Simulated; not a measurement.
# Charge state 0 of Sb_Si in SiC (P6_3mc), part 2 of 2

Wanted: the geometry of Sb_Si at charge 0 in SiC (P6_3mc), and the states that it brings. We take a cell of 108 host atoms with 1 Si taken out and 1 Sb put in.

Plane-wave PAW DFT, r2SCAN; relaxation and single points of a defect supercell.

So far: The starting structure; Relaxation, r2SCAN.

**3. Single point**

Level of this step: plane-wave PAW DFT, r2SCAN; single point of a neutral defect supercell on the structure relaxed with r2SCAN; PAW set soft_1.

Defect states can disperse in a cell of this size, so the energy is taken again at a 2×2×2 shifted mesh, on the relaxed structure. This run also reports how far each state near the gap is spread, and the spin density at the nuclei.

The sampling is now a 2×2×2 shifted mesh.

q0_M1.point/input.yaml

```yaml
crystal:
  checkpoint: "../q0_M1.relax.run"
  host: checkpoint
basis:
  ecutwfc: 500
  xc_grid: 2
hamiltonian:
  xc: r2scan
  pseudopotentials: { kind: paw, paw: { folder: soft_1 } }
kpoints:
  mp_grid: { grid: [2, 2, 2], shift: [0.5, 0.5, 0.5] }
magnetization:
  spin_polarized: true
  initial_magnetization: 1
  spin_locking: { lock_magnetization: hard }
scf:
  occupations: { method: fermi_dirac, width: 0.01 }
  max_iter: 60
output:
  forces: true
  eigenvalues: true
  charged_corrections:
    epsilon: [7.09, 7.09, 7.35]
    static_epsilon: [10.43, 10.43, 10.95]
    defect_position: [0.666667, 0.666667, 0.499722]
  eigenstates: { localisation: true }
  populations: true
  efg: {}
checkpoint:
  read: "../q0_M1.relax.run"
  write: "../q0_M1.point.run"
  compress: false
  write_wavefunctions: false
  write_every: 100000
```

Launch:

```
dft run input.yaml --threads 4 --pin off --max-ram 15073MiB --backend cpu --events-out ev --progress --plain --runs-dir out
```

Numbers of over 12 decimals in the logs are rounded to 6 here.

What it wrote:

```text
[...]
crystal.checkpoint: the structure is that of <dir>, a `relax` run, at its step 5: its result, under r2scan at a charge of 0 e; 108 atoms read, 0 with a starting moment; crystal.structure_sha256 for this input is
Sb: output.efg is read without spin–orbit coupling, which moves field gradients at and beside such atoms by some per cent and up to a factor of two; PAW files take it under magnetization.noncollinear and magnetization.spin_orbit
[...]
Crystal: 108 atoms, lattice volume = 1116.095 Å³
Basis set: ecut = 500 eV, 28399 PW (Γ), exchange–correlation on 144×144×240 points (8 copies of the dense FFT grid, shifted against one another)
Bands: 330, of which v1, the nominal top of the filled ones, is band 222 counted from 1 (221 counted from 0)
Symmetry: 1 space group operations
[...]
k-points: 4 of 8 (time reversal used)
[...]
Stability of the state it starts from, as read at its close in the collinear treatment: not read, because the mixer in use, unlike msr1, does not test its closes by its own steps (another_mixer); its run was given moments
Starting moments: Σ|m| = 1 μB on 108 of 108 sites; this step starts from the density that it was given
[...]
SCF iter  16: F=-53986.975472 eV  HF=-53986.975472 eV  |F-HF|=5.04e-8  |Δ(HF+E_count)|=   1.14e-9  Δρ=8.03e-7 (↑7.97e-7 ↓8.03e-7)  dr2=7.10e-8  dr2_τ=8.36e-11  dr2_m=2.30e-10  M=1.000 μB ∫|m|=1.067 μB  ethr=2.26e-11  ⟨swp⟩=6.8  Hψ=8162  notcnv=0
SCF 1 converged in 16 iterations: F = -53986.975472 eV  dr2 = 7.10e-8
[...]
this state was not tested for a lower state beside it, because the mixer in use, unlike msr1, does not test its closes by its own steps (another_mixer; see scf.mixing.algorithm and scf.lower_state_search)
SCF converged after 16 iterations
Magnetization: 1.0000 μB (222.0000 up, 221.0000 down)
Absolute magnetization: 1.0708 μB (∫|ρ↑−ρ↓|, with the PAW one-centre terms)
[...]
Per-site moments (μB) at R_I (Å): [(0.00163172, 0.775942), (0.00217432, 0.776177), (0.00390066, 0.774796), [... 105 left out ...]
Free energy (F): -53986.975472 eV
[...]
Internal energy: -53986.970995 eV  (E = F + TS)
E sigma→0 (E₀):  -53986.973234 eV
Entropy (-TS):   -0.004477 eV (-0.041 meV/atom)
Fermi energy:    12.256314 (↑ 12.305751, ↓ 10.883419) eV
[...]
--- Forces (eV/Å), atoms counted from 1 ---
  atom   1  Si    -0.00884661     0.00485825     0.02110750
  atom   2  Si     0.02152346    -0.01170825     0.01045719
  [... 26 atoms left out ...]
  atom  29  Si    -0.02542031    -0.01651268    -0.03897628
  [... 23 atoms left out ...]
  atom  53  Si     0.13706127    -0.13000141     0.15007366
  [... 5 atoms left out ...]
  atom  59  C      0.01931297     0.11247048    -0.04720305
  [... 5 atoms left out ...]
  atom  65  Si     0.03102634    -0.02242199     0.06559413
  [... 5 atoms left out ...]
  atom  71  C     -0.10016908     0.06431601    -0.06342051
  [... 5 atoms left out ...]
  atom  77  Si     0.03220800    -0.03491919     0.06580609
  [... 11 atoms left out ...]
  atom  89  Si    -0.01472005     0.02166900    -0.03744575
  [... 11 atoms left out ...]
  atom 101  Sb     0.17407266    -0.10157315     0.17010665
  [... 2 atoms left out ...]
  atom 104  C      0.07944765    -0.08011217    -0.04884894
  [... 2 atoms left out ...]
  atom 107  C     -0.09280028    -0.05652445    -0.03504604
  [... 1 atom left out ...]
  max |Σ_I F_I| component: 6.00e-2 eV/Å
--- PAW observables at the nuclei: V_zz in 10²¹ V/m², potentials from the cell's mean, atoms counted from 1 ---
  [... 56 lines on atoms farther from the defect left out ...]
  atom  29  Si V_zz =    -0.881929   η = 0.5596   by run symmetry: allowed
            electrostatic potential = -1361.661141 V   contact ρ = 12850.670597 e/Å³   contact ρ_s (e/Å³): all electrons +0.032391, valence +0.031144
  [... 46 lines on atoms farther from the defect left out ...]
  atom  53  Si V_zz =    -0.929143   η = 0.8568   by run symmetry: allowed
[...]
atom  59  C  V_zz =    +2.099023   η = 0.0364   by run symmetry: allowed
[...]
atom  65  Si V_zz =    -0.924589   η = 0.8381   by run symmetry: allowed
[...]
atom  71  C  V_zz =    +2.041476   η = 0.0245   by run symmetry: allowed
[...]
atom  77  Si V_zz =    -0.950240   η = 0.8624   by run symmetry: allowed
[...]
atom  89  Si V_zz =    -0.873322   η = 0.6211   by run symmetry: allowed
[...]
atom 101  Sb V_zz =    -0.671650   η = 0.3064   by run symmetry: allowed
[...]
atom 104  C  V_zz =    +2.273434   η = 0.0137   by run symmetry: allowed
[...]
atom 107  C  V_zz =    +2.077128   η = 0.0481   by run symmetry: allowed
[...]
--- Band table (eV; the first three rows and the last of 8) ---
[...]
[... further k-points left out ...]
--- Löwdin populations: 108 sites ---
  site symbol       q [e]    m [muB]
     0     Si      2.9337     0.0076
     1     Si      2.9367     0.0084
  [... 26 atoms left out ...]
    28     Si      2.9569     0.0171
  [... 23 atoms left out ...]
    52     Si      2.9562     0.0165
  [... 5 atoms left out ...]
    58      C      4.9876     0.0152
  [... 5 atoms left out ...]
    64     Si      2.9556     0.0177
  [... 5 atoms left out ...]
    70      C      4.9886     0.0063
  [... 5 atoms left out ...]
    76     Si      2.9557     0.0179
  [... 11 atoms left out ...]
    88     Si      2.9573     0.0172
  [... 11 atoms left out ...]
   100     Sb     13.4583     0.0270
  [... 2 atoms left out ...]
   103      C      4.9869     0.0018
  [... 2 atoms left out ...]
   106      C      4.9879     0.0151
  [... 1 atom left out ...]
  spilling = 0.010198 (of n_electrons = 443.000000)
```

The job ended after 13 min (4 threads of Arm Neoverse V1, shared host; peak memory 9.2 GiB; 49 min of CPU time).

Reading the cycles: dr2 is the Hartree energy of the density residual (eV), the measure of convergence; HF is the Harris–Foulkes estimate of the energy, which meets the free energy F at convergence.

Under r2SCAN at a 2×2×2 shifted mesh the largest force component on this structure is 0.17 eV/Å, so it isn't at rest in these settings.

From eigenstates.tsv, first k-point; energies on the run's zero. The participation number counts the atoms that a state is spread over, of 108; bands count from 0.

| spin | band | energy (eV) | occupation | participation | largest share on | share |
| --- | --- | --- | --- | --- | --- | --- |
| down | 215 | 8.853 | 1.00 | 66.4 | C72 | 0.03 |
| down | 216 | 8.954 | 1.00 | 72.7 | C44 | 0.03 |
| down | 217 | 9.087 | 1.00 | 78.6 | C9 | 0.02 |
| down | 218 | 9.111 | 1.00 | 75.3 | C43 | 0.02 |
| down | 219 | 9.203 | 1.00 | 73.4 | C19 | 0.02 |
| down | 220 | 9.329 | 1.00 | 79.6 | C12 | 0.02 |
| down | 221 | 12.368 | 0.00 | 92.1 | Sb101 | 0.02 |
| down | 222 | 12.440 | 0.00 | 99.0 | Sb101 | 0.02 |
| down | 223 | 12.695 | 0.00 | 95.8 | Si64 | 0.02 |
| down | 224 | 12.718 | 0.00 | 93.0 | Si100 | 0.02 |
| down | 225 | 12.985 | 0.00 | 101.5 | Sb101 | 0.02 |
| up | 216 | 8.945 | 1.00 | 72.5 | C44 | 0.03 |
| up | 217 | 9.079 | 1.00 | 79.0 | C9 | 0.02 |
| up | 218 | 9.104 | 1.00 | 75.6 | C43 | 0.02 |
| up | 219 | 9.194 | 1.00 | 72.9 | C19 | 0.02 |
| up | 220 | 9.323 | 1.00 | 79.6 | C12 | 0.02 |
| up | 221 | 12.303 | 0.56 | 87.4 | Sb101 | 0.02 |
| up | 222 | 12.398 | 0.00 | 96.5 | Sb101 | 0.02 |
| up | 223 | 12.645 | 0.00 | 92.1 | Si64 | 0.02 |
| up | 224 | 12.678 | 0.00 | 91.0 | Si100 | 0.02 |
| up | 225 | 12.937 | 0.00 | 100.1 | Sb101 | 0.02 |
| up | 226 | 13.419 | 0.00 | 93.1 | Sb101 | 0.03 |

Valence electrons by atom (Löwdin), nearest atoms first, with the excess over far atoms of the same element, which can also hold differences between inequivalent host sites (the log counts sites from 0):

| atom | distance from the centre (Å) | electrons | excess |
| --- | --- | --- | --- |
| Sb101 | 0.01 | 13.458 | - |
| C71 | 2.05 | 4.989 | 0.009 |
| C59 | 2.05 | 4.988 | 0.008 |
| C107 | 2.06 | 4.988 | 0.009 |
| C104 | 2.07 | 4.987 | 0.008 |
| Si89 | 3.12 | 2.957 | 0.014 |
| Si53 | 3.12 | 2.956 | 0.013 |
| Si29 | 3.12 | 2.957 | 0.014 |

The atoms' spheres hold 0.19 of the 1 μB, none over 0.01 μB.

Contact couplings A = (2/3) μ0 ge μB gN μN ρs / (2S h), for each element's most abundant magnetic isotope:

| atom | isotope | distance from the centre (Å) | contact spin density (e/Å³) | A (MHz) |
| --- | --- | --- | --- | --- |
| Sb101 | 121Sb | 0.01 | 0.252 | 40.2 |
| C59 | 13C | 2.05 | 0.214 | 35.6 |
| C107 | 13C | 2.06 | 0.212 | 35.2 |
| C71 | 13C | 2.05 | 0.137 | 22.7 |
| C11 | 13C | 4.74 | 0.124 | 20.6 |
| C9 | 13C | 5.66 | 0.112 | 18.7 |
| C21 | 13C | 5.65 | 0.108 | 17.9 |
| C81 | 13C | 5.66 | 0.107 | 17.9 |
| C105 | 13C | 3.61 | 0.106 | 17.6 |
| C57 | 13C | 3.61 | 0.105 | 17.5 |

From the caveats of place-levels on the r2SCAN run of this state at a 2×2×2 shifted mesh, each cut to its opening words:

- charge 0 (1 μB): a band-filling correction moves a carrier to the host's band edge, which changes its energy by -0.064 eV
- charge 0 (1 μB): its alignment with the host at atomic sites is doubtful: the mean over the far sites moves by -0.0637 eV from their farther parts to their nearer, more than [...]
- charge 0 (1 μB): its sublattices stand up to 0.0146 Å off the host's, which by the two runs' forces adds about +0.02 eV to its energy against the host's, and moves the band [...]
- charge 0 (1 μB): its moments are held at its close (magnetization.spin_locking), by a field of 0.049 eV a Bohr magneton, and its energy and levels are of the state that this [...]
- charge 0 (1 μB): flagged: stability check not made

**4. Summary of results**

* charge: 0
* total moment: 1.00 μB, locked in the input
* energy gained in the first finished relaxation of this state as set up: 5.13 eV, from the randomly displaced start
* largest displacement from the ideal sites: 0.17 Å
* neighbours of Sb101: C 2.05, C 2.06, C 2.06, C 2.06, Si 3.12, Si 3.12, Si 3.12, Si 3.12, Si 3.12, Si 3.12, Si 3.14, Si 3.14, Si 3.14, Si 3.15 Å
* move of Sb101 off its site: 0.01 Å
* states at the filling edge: filled in part

At charge 0 the cell relaxes by 5.13 eV from its start (a figure that depends in part on that start) in its first finished relaxation; after the last one (r2SCAN) atoms stand up to 0.17 Å from the ideal sites. place-levels (r2SCAN) holds charge 0 at 1 μB, and puts (+1/0) at 2.41 eV (with band filling) and (0/−1) at 2.44 eV (with band filling) above the valence top, with a gap of 2.37 eV. The energy fell by 5.125 eV from the randomly displaced start; against the sites as typed, C104 ends farthest off, by 0.17 Å, once the mean shift is taken out. Under r2SCAN at a 2×2×2 shifted mesh, some levels at the filling edge are filled in part, under a smearing of 0.01 eV. Under r2SCAN at a 2×2×2 shifted mesh, the place-levels run that reads this state adds a band-filling term of -0.06 eV, which it does where it finds carriers beyond a band edge of the host. Under r2SCAN the spin or a carrier reads as spread out; as far as it is, those hyperfine couplings shrink as the cell grows and aren't those of a centre alone. Limits: r2SCAN makes the gap too small and tends to spread out bound carriers; spin–orbit coupling, which can matter with heavy atoms, is left out; force components of up to 0.17 eV/Å remain in a run at the final settings.

[Logs are printed without paths, hosts, clocks, repeated set-up lines and the standing remarks that a program may print on its own settings, such as how far it seeks lower states.]

[Hosts, paths, dates, database ids (printed as entryN), source tags and the programs' standing remarks are cut or masked in the printed files.]

[A defect's name tells the site on which it was built; relaxed atoms can leave that site.]

[For some hosts the program warned that the k-mesh of the response run may be too coarse for force constants and the static dielectric constant; such warnings are not shown here.]
